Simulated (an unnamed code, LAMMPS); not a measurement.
# Glassy 67P2O5-20BaO-13Al2O3 (mol %) (86 atoms): atom by atom

86 atoms (20 P, 3 Ba, 4 Al, 59 O) placed at random at 2.81 g/cm³, melted at 4000 K for 10 ps at fixed volume with the Morse and Coulomb pair potential with partial charges (Pedone, Malavasi, Menziani, Cormack and Segre, J. Phys. Chem. B 110, 11780 (2006)). Quenched from 4000 K to 300 K at 20 K/ps and fixed volume, held 10 ps at zero pressure, then minimised at fixed cell.

Geometry: the geometry as built. Computed with the unnamed code: Kohn-Sham DFT, PBE, PAW (set soft_2), plane waves; cutoff 420 eV, Γ point, fixed occupations; density 2.77 g/cm³.

Cell vectors (Å):

```
10.771 0.000 0.000
0.000 10.771 0.000
0.000 0.000 10.771
```

Positions (Å):

```
1 P 0.798 7.469 2.527
2 P 8.822 1.134 8.283
3 P 2.368 10.180 4.751
4 P 1.381 2.494 0.472
5 P 2.247 0.054 9.506
6 P 0.399 3.502 4.772
7 P 6.760 0.082 1.670
8 P 5.522 7.834 10.103
9 P 8.595 8.418 6.120
10 P 5.134 5.894 4.961
11 P 5.709 5.682 7.916
12 P 4.729 1.002 5.884
13 P 9.279 10.220 10.739
14 P 9.047 3.875 6.991
15 P 2.053 6.130 5.013
16 P 6.614 3.166 1.590
17 P 8.433 0.174 4.259
18 P 3.766 4.329 1.154
19 P 4.252 2.966 8.241
20 P 2.639 8.253 0.246
21 Ba 9.059 6.030 10.190
22 Ba 1.376 5.357 8.661
23 Ba 8.337 5.954 2.959
24 Al 6.364 9.904 7.840
25 Al 0.249 9.947 7.158
26 Al 0.383 0.325 2.553
27 Al 6.797 3.050 4.775
28 O 2.765 3.105 8.311
29 O 1.262 10.118 5.797
30 O 8.022 1.386 5.047
31 O 6.607 7.337 0.218
32 O 3.439 0.421 5.294
33 O 3.065 8.852 4.679
34 O 5.860 9.105 9.324
35 O 2.487 9.738 10.593
36 O 1.385 6.792 3.792
37 O 5.512 6.206 6.467
38 O 1.820 1.314 10.301
39 O 9.896 8.671 6.853
40 O 6.643 1.616 1.409
41 O 5.147 3.675 1.495
42 O 7.507 3.939 0.693
43 O 5.499 1.722 4.799
44 O 3.447 0.199 8.645
45 O 3.300 5.152 2.303
46 O 1.411 4.688 5.010
47 O 3.589 5.970 4.974
48 O 1.812 10.534 3.378
49 O 8.469 9.657 5.113
50 O 5.540 4.433 4.849
51 O 0.804 1.817 1.684
52 O 5.486 10.158 1.478
53 O 0.468 3.428 10.526
54 O 5.496 10.618 6.496
55 O 7.391 10.738 3.096
56 O 3.864 5.110 10.654
57 O 4.799 4.421 7.924
58 O 5.340 6.805 8.907
59 O 7.853 3.865 6.047
60 O 1.100 10.331 8.645
61 O 9.255 0.644 9.706
62 O 10.247 3.463 6.040
63 O 10.266 3.939 3.665
64 O 4.578 2.108 6.975
65 O 10.651 8.554 3.000
66 O 1.161 2.238 4.661
67 O 9.285 8.933 10.012
68 O 7.095 3.316 3.033
69 O 9.728 0.445 3.539
70 O 5.846 6.710 3.956
71 O 2.685 3.231 0.894
72 O 4.139 7.972 0.023
73 O 8.579 7.128 5.384
74 O 7.944 10.407 0.761
75 O 7.075 5.238 8.264
76 O 9.667 5.018 7.719
77 O 1.959 7.994 1.606
78 O 4.979 2.524 9.462
79 O 7.430 8.659 7.077
80 O 1.860 7.478 10.009
81 O 10.422 10.408 0.927
82 O 8.841 2.638 7.959
83 O 10.762 6.519 1.685
84 O 7.453 0.507 8.159
85 O 1.710 6.702 6.345
86 O 9.785 0.488 7.318
```

**Question.** What force acts on each atom, and what charge does it carry?

Columns: atom, q, fx, fy, fz (forces in eV/Å, q the Löwdin charge in e).

```
1 2.22 -3.781 0.813 -0.342
2 2.29 -0.146 -3.767 -1.691
3 2.24 0.432 -4.864 -0.164
4 2.26 -0.337 0.995 0.413
5 2.24 2.019 0.673 -3.726
6 2.19 -0.363 -1.565 -3.099
7 2.24 -1.235 -0.417 0.093
8 2.26 2.541 0.053 -0.320
9 2.24 -0.329 -0.891 0.140
10 2.25 1.903 -1.831 -1.789
11 2.26 1.672 -2.850 0.398
12 2.30 0.789 0.255 0.108
13 2.23 1.396 -1.469 0.251
14 2.24 1.252 0.052 -3.125
15 2.27 -1.503 -0.644 2.210
16 2.25 -0.090 1.087 0.142
17 2.26 0.844 1.983 0.162
18 2.20 -1.855 4.824 -0.675
19 2.19 -1.199 -1.237 4.682
20 2.30 -2.856 -1.215 -3.355
21 1.81 -1.115 0.186 -0.314
22 1.81 1.781 -0.916 -0.195
23 1.83 0.265 -0.031 1.313
24 1.44 0.807 0.045 -0.492
25 1.43 0.220 1.244 0.233
26 1.39 -0.236 -0.087 -0.536
27 1.32 -0.745 -0.877 0.422
28 -0.93 -0.993 0.900 -0.624
29 -0.82 -0.891 0.886 0.549
30 -0.78 -0.553 0.452 0.144
31 -0.86 0.061 -0.191 0.275
32 -0.71 0.307 2.440 0.359
33 -0.89 0.140 0.576 -0.121
34 -0.79 -0.564 0.542 0.053
35 -0.74 0.342 -0.173 3.222
36 -0.71 1.270 -0.498 0.119
37 -0.74 -0.064 2.262 1.028
38 -0.74 0.118 -0.430 -0.304
39 -0.81 1.010 -0.628 0.730
40 -0.74 -0.172 0.042 -1.093
41 -0.74 1.480 -2.086 0.724
42 -0.89 0.753 0.535 -0.567
43 -0.78 0.182 0.414 -0.510
44 -0.82 0.093 -0.063 0.830
45 -0.89 0.284 -0.537 0.838
46 -0.76 2.029 1.203 0.583
47 -0.71 -0.465 -0.024 -0.723
48 -0.80 -0.144 1.323 -0.839
49 -0.74 -0.276 0.864 -1.476
50 -0.81 0.054 -1.254 0.183
51 -0.78 -0.162 -0.259 0.910
52 -0.76 0.527 -0.051 0.112
53 -0.91 -0.384 0.592 -0.606
54 -0.79 -0.077 -0.771 0.328
55 -0.75 -0.994 -0.958 0.398
56 -0.93 0.306 -0.070 -0.982
57 -0.76 -0.328 2.548 -1.305
58 -0.74 -2.292 0.160 -0.667
59 -0.77 -0.468 0.288 0.062
60 -0.82 -1.599 -0.701 0.285
61 -0.74 0.735 2.572 0.752
62 -0.77 -0.471 -0.711 2.541
63 -0.93 -1.063 0.885 -0.691
64 -0.74 0.211 -0.415 -1.596
65 -0.82 0.652 0.707 0.165
66 -0.82 0.029 0.022 0.324
67 -0.87 -0.338 -0.808 -0.315
68 -0.84 0.466 0.451 1.149
69 -0.79 0.297 -0.324 0.100
70 -0.84 -0.019 0.875 0.151
71 -0.75 -0.413 -2.710 0.073
72 -0.69 0.449 -0.015 1.526
73 -0.88 -0.157 -0.139 -0.541
74 -0.75 -0.762 -0.034 -0.123
75 -0.87 0.956 0.575 0.391
76 -0.90 -0.702 0.650 1.387
77 -0.70 3.007 1.319 0.527
78 -0.85 0.448 -0.314 -0.759
79 -0.82 -1.070 0.131 0.723
80 -0.93 -0.136 -0.577 -0.279
81 -0.78 0.446 0.486 0.652
82 -0.71 -0.404 0.290 2.006
83 -0.95 -0.422 -1.472 -0.815
84 -0.79 -0.811 0.793 0.165
85 -0.87 -0.126 0.377 0.124
86 -0.80 0.536 0.507 -0.296
```

The quench rate of 20 K/ps is many orders above laboratory rates, so the cell is likely richer in defects and strain than a real sample. The network of bonds at the start is that of the classical potential that made the cell, and needn't be the one that DFT or experiment would give. Only the Γ point is sampled, in a cell whose shortest periodic width is 11 Å. The Löwdin charges lack the electrons that the projection spills, 0.100 e an atom on average.

The r.m.s. force component is 1.21 eV/Å; the longest force, 5.21 eV/Å, acts on P18.

Measured cost: 18 s on 4 threads of Arm Neoverse V2, shared host (unnamed code, SCF and DOS, PBE, Ba3Al4P20O59, 86 atoms, k-mesh 1×1×1, cutoff 420 eV).

[Logs are printed without paths, hosts, clocks, repeated set-up lines and the standing remarks that a program may print on its own settings, such as how far it seeks lower states.]

[Hosts, paths, dates, database ids (printed as entryN), source tags and the programs' standing remarks are cut or masked in the printed files.]
